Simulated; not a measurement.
# Preparing BiBrO (P4/nmm) as a host crystal, part 3 of 3

Aim: the runs on the perfect crystal BiBrO (P4/nmm) that a defect calculation needs first.

Plane-wave PAW DFT, r2SCAN; relaxation of the host's cell and atoms (the session's first sound run).

So far: Starting point; Host cell relaxation; Primitive cell on a dense mesh; Self-consistent run; Defect free supercell relaxed from its symmetric sites.

### Step 6. Defect free supercell relaxed from displaced atoms

This step: plane-wave PAW DFT, r2SCAN; relaxation of the defect-free supercell from random displacements, a test of the host's stability.

Contents of pristine.rattled/input.yaml:

```yaml
crystal:
  lattice:
    - [7.8515816136, 7.8515816136, 0.0]
    - [-7.8515816136, 7.8515816136, 0.0]
    - [0.0, 0.0, 8.5405476418]
  atoms:
    - { symbol: Bi, position: [0.125, 0.125, 0.8540322495] }
    - { symbol: Bi, position: [0.375, 0.375, 0.8540322495] }
    - { symbol: Bi, position: [0.125, 0.375, 0.1459677505] }
    - { symbol: Bi, position: [0.375, 0.125, 0.1459677505] }
    - { symbol: Br, position: [0.125, 0.375, 0.6688430223] }
    - { symbol: Br, position: [0.375, 0.125, 0.6688430223] }
    - { symbol: Br, position: [0.125, 0.125, 0.3311569777] }
    - { symbol: Br, position: [0.375, 0.375, 0.3311569777] }
    - { symbol: O, position: [0.0, 0.0, 0.0] }
    - { symbol: O, position: [0.25, 0.25, 0.0] }
    - { symbol: O, position: [0.0, 0.25, 0.0] }
    - { symbol: O, position: [0.25, 0.0, 0.0] }
    - { symbol: Bi, position: [0.125, 0.625, 0.8540322495] }
    - { symbol: Bi, position: [0.375, 0.875, 0.8540322495] }
    - { symbol: Bi, position: [0.125, 0.875, 0.1459677505] }
    - { symbol: Bi, position: [0.375, 0.625, 0.1459677505] }
    - { symbol: Br, position: [0.125, 0.875, 0.6688430223] }
    - { symbol: Br, position: [0.375, 0.625, 0.6688430223] }
    - { symbol: Br, position: [0.125, 0.625, 0.3311569777] }
    - { symbol: Br, position: [0.375, 0.875, 0.3311569777] }
    - { symbol: O, position: [0.0, 0.5, 0.0] }
    - { symbol: O, position: [0.25, 0.75, 0.0] }
    - { symbol: O, position: [0.0, 0.75, 0.0] }
    - { symbol: O, position: [0.25, 0.5, 0.0] }
    - { symbol: Bi, position: [0.625, 0.125, 0.8540322495] }
    - { symbol: Bi, position: [0.875, 0.375, 0.8540322495] }
    - { symbol: Bi, position: [0.625, 0.375, 0.1459677505] }
    - { symbol: Bi, position: [0.875, 0.125, 0.1459677505] }
    - { symbol: Br, position: [0.625, 0.375, 0.6688430223] }
    - { symbol: Br, position: [0.875, 0.125, 0.6688430223] }
    - { symbol: Br, position: [0.625, 0.125, 0.3311569777] }
    - { symbol: Br, position: [0.875, 0.375, 0.3311569777] }
    - { symbol: O, position: [0.5, 0.0, 0.0] }
    - { symbol: O, position: [0.75, 0.25, 0.0] }
    - { symbol: O, position: [0.5, 0.25, 0.0] }
    - { symbol: O, position: [0.75, 0.0, 0.0] }
    - { symbol: Bi, position: [0.625, 0.625, 0.8540322495] }
    - { symbol: Bi, position: [0.875, 0.875, 0.8540322495] }
    - { symbol: Bi, position: [0.625, 0.875, 0.1459677505] }
    - { symbol: Bi, position: [0.875, 0.625, 0.1459677505] }
    - { symbol: Br, position: [0.625, 0.875, 0.6688430223] }
    - { symbol: Br, position: [0.875, 0.625, 0.6688430223] }
    - { symbol: Br, position: [0.625, 0.625, 0.3311569777] }
    - { symbol: Br, position: [0.875, 0.875, 0.3311569777] }
    - { symbol: O, position: [0.5, 0.5, 0.0] }
    - { symbol: O, position: [0.75, 0.75, 0.0] }
    - { symbol: O, position: [0.5, 0.75, 0.0] }
    - { symbol: O, position: [0.75, 0.5, 0.0] }
basis:
  ecutwfc: 500
  xc_grid: 2
hamiltonian:
  xc: r2scan
kpoints:
  mp_grid: { grid: [1, 1, 1] }
scf:
  occupations: { method: fermi_dirac, width: 0.01 }
  max_iter: 80
output:
  forces: true
relax:
  f_tol: 0.01
  max_steps: 120
  random_displacement: { amplitude: 0.08, seed: 57 }
checkpoint:
  write: "../pristine.rattled.run"
  compress: false
  write_wavefunctions: false
  write_every: 100000
```

Command:

```sh
$ dft run input.yaml --threads 4 --pin off --max-ram 7536MiB --backend cpu --events-out ev --progress --plain --runs-dir out
```

Numbers of over 12 decimals in the logs are rounded to 6 here.

What it wrote:

```text
[...]
Crystal: 48 atoms, lattice volume = 1053.004 Å³
Basis set: ecut = 500 eV, 26743 PW (Γ), exchange–correlation on 162×162×128 points (8 copies of the dense FFT grid, shifted against one another)
Bands: 272, of which v1, the nominal top of the filled ones, is band 224 counted from 1 (223 counted from 0)
Symmetry: 1 space group operations
k-points: 1
[...]
SCF iter   1: F=—  HF=-252375.035612 eV  |F-HF|=—  |Δ(HF+E_count)|=         —  Δρ=7.78e-3  dr2=8.38e-1  dr2_τ=1.10e0  ethr=1.77e-3  ⟨swp⟩=8.0  Hψ=1165  notcnv=0
[...]
SCF iter   7: F=-252375.548185 eV  HF=-252375.548184 eV  |F-HF|=9.09e-7  |Δ(HF+E_count)|=   1.10e-5  Δρ=1.43e-5  dr2=1.79e-6  dr2_τ=1.81e-7  ethr=5.58e-10  ⟨swp⟩=5.0  Hψ=1141  notcnv=0
SCF 1 converged in 7 iterations: F = -252375.548185 eV  dr2 = 1.79e-6
[...]
relax step   1: F+E_penalty+E_count = -252375.54818541 eV  Δ(F+E_penalty+E_count) = +0.000e0 eV  max|allowed force component| = 1.433e0 eV/Å  Δτ_max = 0.0000 Å  (7 SCF iters, dr2 threshold 2.50e-6 eV, accepted)
[...]
relax step   2: F+E_penalty+E_count = -252375.78884297 eV  Δ(F+E_penalty+E_count) = -2.407e-1 eV  max|allowed force component| = 1.384e0 eV/Å  Δτ_max = 0.1948 Å  (7 SCF iters, dr2 threshold 1.00e-4 eV, accepted)
relax step   3: F+E_penalty+E_count = -252376.63285664 eV  Δ(F+E_penalty+E_count) = -8.440e-1 eV  max|allowed force component| = 7.463e-2 eV/Å  Δτ_max = 0.1292 Å  (7 SCF iters, dr2 threshold 1.00e-4 eV, accepted)
relax step   4: F+E_penalty+E_count = -252376.63967308 eV  Δ(F+E_penalty+E_count) = -6.816e-3 eV  max|allowed force component| = 4.990e-3 eV/Å  Δτ_max = 0.0221 Å  (7 SCF iters, dr2 threshold 3.48e-7 eV, accepted)
[...]
SCF iter   2: F=-252376.639673 eV  HF=-252376.639673 eV  |F-HF|=2.70e-8  |Δ(HF+E_count)|=   2.37e-8  Δρ=2.13e-6  dr2=4.75e-8  dr2_τ=1.27e-8  ethr=2.23e-11  ⟨swp⟩=4.0  Hψ=930  notcnv=0
SCF 5 converged in 2 iterations: F = -252376.639673 eV  dr2 = 4.75e-8
relax step   5: F+E_penalty+E_count = -252376.63967319 eV  Δ(F+E_penalty+E_count) = -1.113e-7 eV  max|allowed force component| = 4.988e-3 eV/Å  Δτ_max = 0.0000 Å  (2 SCF iters, accepted)
[...]
SCF iter   2: F=-252376.639673 eV  HF=-252376.639673 eV  |F-HF|=3.73e-9  |Δ(HF+E_count)|=  7.57e-10  Δρ=1.05e-6  dr2=1.15e-8  dr2_τ=2.53e-9  ethr=1.07e-11  ⟨swp⟩=4.0  Hψ=662  notcnv=0
SCF 6 converged in 2 iterations: F = -252376.639673 eV  dr2 = 1.15e-8
SCF converged after 2 iterations
Free energy (F): -252376.639673 eV
[...]
Internal energy: -252376.639673 eV  (E = F + TS)
E sigma→0 (E₀):  -252376.639673 eV
Fermi energy:    7.695734 eV
[...]
--- Forces (eV/Å), atoms counted from 1 ---
  atom   1  Bi     0.00020643    -0.00002357     0.00139999
  atom   2  Bi     0.00161106     0.00045571    -0.00002593
  atom   3  Bi     0.00006659    -0.00034305    -0.00053494
  atom   4  Bi     0.00396135     0.00039240    -0.00248857
  atom   5  Br    -0.00142290     0.00018462    -0.00040002
  atom   6  Br    -0.00291879    -0.00093721     0.00030038
  atom   7  Br     0.00097058     0.00023235     0.00000322
  atom   8  Br     0.00031798     0.00165844     0.00053230
  atom   9  O     -0.00078383    -0.00175110    -0.00064924
  atom  10  O     -0.00347357    -0.00126744    -0.00178851
  atom  11  O      0.00061620     0.00215756    -0.00140460
  atom  12  O     -0.00016537     0.00060415     0.00213986
  atom  13  Bi    -0.00036211     0.00365197     0.00213373
  atom  14  Bi     0.00194563    -0.00061407     0.00085292
  atom  15  Bi     0.00156732     0.00071958     0.00263739
  atom  16  Bi     0.00206251    -0.00130979     0.00431844
  atom  17  Br    -0.00222522     0.00053341    -0.00213674
  atom  18  Br     0.00022070    -0.00260845     0.00024524
  atom  19  Br     0.00064215    -0.00048456    -0.00086727
  atom  20  Br    -0.00057319     0.00102967    -0.00045026
  atom  21  O      0.00203391     0.00076411    -0.00146531
  atom  22  O     -0.00077961    -0.00150010     0.00016390
  atom  23  O     -0.00123777    -0.00275539    -0.00046195
  atom  24  O     -0.00007676    -0.00075222    -0.00095010
  atom  25  Bi     0.00095147     0.00106781     0.00240642
  atom  26  Bi     0.00212775    -0.00096621     0.00294492
  atom  27  Bi     0.00094795    -0.00102000     0.00000757
  atom  28  Bi    -0.00089784     0.00165531    -0.00037425
  atom  29  Br    -0.00102807     0.00175690    -0.00153545
  atom  30  Br    -0.00031522    -0.00075765    -0.00229304
  atom  31  Br     0.00187394     0.00085242    -0.00134711
  atom  32  Br    -0.00139982    -0.00341364    -0.00151519
  atom  33  O     -0.00066399     0.00156560    -0.00092539
  atom  34  O     -0.00003811    -0.00111426    -0.00185885
  atom  35  O      0.00192265    -0.00068797    -0.00131564
  atom  36  O     -0.00017922    -0.00048736    -0.00302709
  atom  37  Bi    -0.00087560    -0.00212875     0.00424886
  atom  38  Bi    -0.00141568    -0.00045260     0.00501330
  atom  39  Bi    -0.00213236    -0.00161101     0.00103118
  atom  40  Bi    -0.00027451     0.00175259     0.00120734
  atom  41  Br    -0.00267700     0.00105677     0.00275312
  atom  42  Br     0.00094984    -0.00081092    -0.00132246
  atom  43  Br     0.00079862     0.00083914     0.00008564
  atom  44  Br     0.00147626    -0.00011390     0.00281581
  atom  45  O     -0.00130060     0.00024591    -0.00187003
  atom  46  O     -0.00001058     0.00254820    -0.00112704
  atom  47  O      0.00102955     0.00101752    -0.00229860
  atom  48  O     -0.00089968     0.00122132    -0.00138138
  max |Σ_I F_I| component: 1.43e-3 eV/Å
--- Relaxed structure (5 steps of the walk, 5 accepted, 0 SCFs on fresh bases) ---
  F+E_penalty+E_count = -252376.63967319 eV   max|allowed force component| = 4.988e-3 eV/Å
  atoms:
    - { symbol: Bi, position: [0.125449, 0.124848, 0.855531] }
    - { symbol: Bi, position: [0.375448, 0.374847, 0.855598] }
    - { symbol: Bi, position: [0.125440, 0.374817, 0.146972] }
    - { symbol: Bi, position: [0.375405, 0.124848, 0.147025] }
    - { symbol: Br, position: [0.125565, 0.374746, 0.667866] }
    - { symbol: Br, position: [0.375678, 0.124668, 0.667828] }
    - { symbol: Br, position: [0.125498, 0.124813, 0.334574] }
    - { symbol: Br, position: [0.375411, 0.374677, 0.334544] }
    - { symbol: O, position: [0.000509, -0.000164, 0.001171] }
    - { symbol: O, position: [0.250516, 0.249762, 0.001296] }
    - { symbol: O, position: [0.000473, 0.249799, 0.001232] }
    - { symbol: O, position: [0.250492, -0.000216, 0.001132] }
    - { symbol: Bi, position: [0.125430, 0.624730, 0.855438] }
    - { symbol: Bi, position: [0.375463, 0.874901, 0.855461] }
    - { symbol: Bi, position: [0.125460, 0.874778, 0.146764] }
    - { symbol: Bi, position: [0.375463, 0.624928, 0.146782] }
    - { symbol: Br, position: [0.125534, 0.874724, 0.667903] }
    - { symbol: Br, position: [0.375603, 0.624768, 0.667840] }
    - { symbol: Br, position: [0.125480, 0.624822, 0.334556] }
    - { symbol: Br, position: [0.375469, 0.874684, 0.334557] }
    - { symbol: O, position: [0.000442, 0.499818, 0.001205] }
    - { symbol: O, position: [0.250507, 0.749795, 0.001112] }
    - { symbol: O, position: [0.000524, 0.749804, 0.001132] }
    - { symbol: O, position: [0.250463, 0.499794, 0.001183] }
    - { symbol: Bi, position: [0.625382, 0.124818, 0.855582] }
    - { symbol: Bi, position: [0.875394, 0.374767, 0.855529] }
    - { symbol: Bi, position: [0.625443, 0.374852, 0.146948] }
    - { symbol: Bi, position: [0.875445, 0.124749, 0.146910] }
    - { symbol: Br, position: [0.625515, 0.374654, 0.667919] }
    - { symbol: Br, position: [0.875557, 0.124775, 0.667950] }
    - { symbol: Br, position: [0.625451, 0.124781, 0.334627] }
    - { symbol: Br, position: [0.875670, 0.374891, 0.334665] }
    - { symbol: O, position: [0.500488, -0.000239, 0.001245] }
    - { symbol: O, position: [0.750483, 0.249807, 0.001275] }
    - { symbol: O, position: [0.500477, 0.249788, 0.001307] }
    - { symbol: O, position: [0.750508, -0.000231, 0.001264] }
    - { symbol: Bi, position: [0.625467, 0.624848, 0.855415] }
    - { symbol: Bi, position: [0.875488, 0.874791, 0.855398] }
    - { symbol: Bi, position: [0.625523, 0.874795, 0.146872] }
    - { symbol: Bi, position: [0.875453, 0.624750, 0.146848] }
    - { symbol: Br, position: [0.625617, 0.874642, 0.667718] }
    - { symbol: Br, position: [0.875502, 0.624843, 0.667865] }
    - { symbol: Br, position: [0.625473, 0.624733, 0.334559] }
    - { symbol: Br, position: [0.875481, 0.874852, 0.334419] }
    - { symbol: O, position: [0.500495, 0.499762, 0.001231] }
    - { symbol: O, position: [0.750464, 0.749762, 0.001140] }
    - { symbol: O, position: [0.500493, 0.749775, 0.001177] }
    - { symbol: O, position: [0.750476, 0.499753, 0.001231] }
```

It took 22 s on 4 threads of Intel Xeon 6975P-C (Granite Rapids), shared host; peak memory 1.7 GiB; 84 s of CPU time.

The steps of the relaxation:

| step | energy less that of the first step (eV) | largest force component (eV/Å) |
| --- | --- | --- |
| 1 | 0.0000 | 1.4329 |
| 2 | -0.2407 | 1.3844 |
| 3 | -1.0847 | 0.0746 |
| 4 | -1.0915 | 0.0050 |
| 5 | -1.0915 | 0.0050 |

The atoms that moved most (Å, from the sites as typed, ahead of the random displacement, the mean shift of all atoms taken out):

| atom | dx | dy | dz | length |
| --- | --- | --- | --- | --- |
| Br41 | 0.002 | 0.000 | -0.020 | 0.020 |
| Br32 | 0.001 | 0.002 | 0.020 | 0.020 |
| Br31 | 0.000 | 0.000 | 0.019 | 0.019 |
| Br6 | 0.002 | 0.001 | -0.019 | 0.019 |
| Br7 | 0.000 | 0.000 | 0.019 | 0.019 |
| Br18 | 0.001 | 0.001 | -0.019 | 0.019 |
| Br20 | 0.001 | -0.001 | 0.019 | 0.019 |
| Br43 | 0.000 | -0.001 | 0.019 | 0.019 |

The relaxation ends 23 meV an atom lower than the displaced start, with a largest force component of 0.0050 eV/Å.

### Step 7. What came out

```
primitive cell vectors, lengths                                      : 3.926, 3.926, 8.541 Å
supercell relaxed in its symmetry less the displaced and relaxed one : 0.000 eV
energy an atom at the zone centre alone less that on the dense mesh  : 0.028 eV
```

Step 2: From the first step to the last the energy fell by 0.002 eV, across changes of basis, and the largest move was 0.030 Å (Br4 and 1 other atom alike). Step 5: First to last step the energy falls by 0.015 eV; the largest move, 0.019 Å, is that of Br7 and 15 other atoms alike. Step 6: The energy fell by 1.091 eV from the randomly displaced start; against the sites as typed, Br41 ends farthest off, by 0.02 Å, once the mean shift is taken out. The displaced cell ends within 0.01 eV of the symmetric one relaxed in its symmetry, so no lower structure shows in this supercell. All at zero temperature.

[Logs are printed without paths, hosts, clocks, repeated set-up lines and the standing remarks that a program may print on its own settings, such as how far it seeks lower states.]

[Hosts, paths, dates, database ids (printed as entryN), source tags and the programs' standing remarks are cut or masked in the printed files.]

[Runs of the host that timed out are not shown.]

[For some hosts the program warned that the k-mesh of the response run may be too coarse for force constants and the static dielectric constant; such warnings are not always shown.]

[The program warned that the k-mesh of a response run behind this text may be too coarse: force constants, and the static dielectric constant and all else formed from them, are not shown converged.]
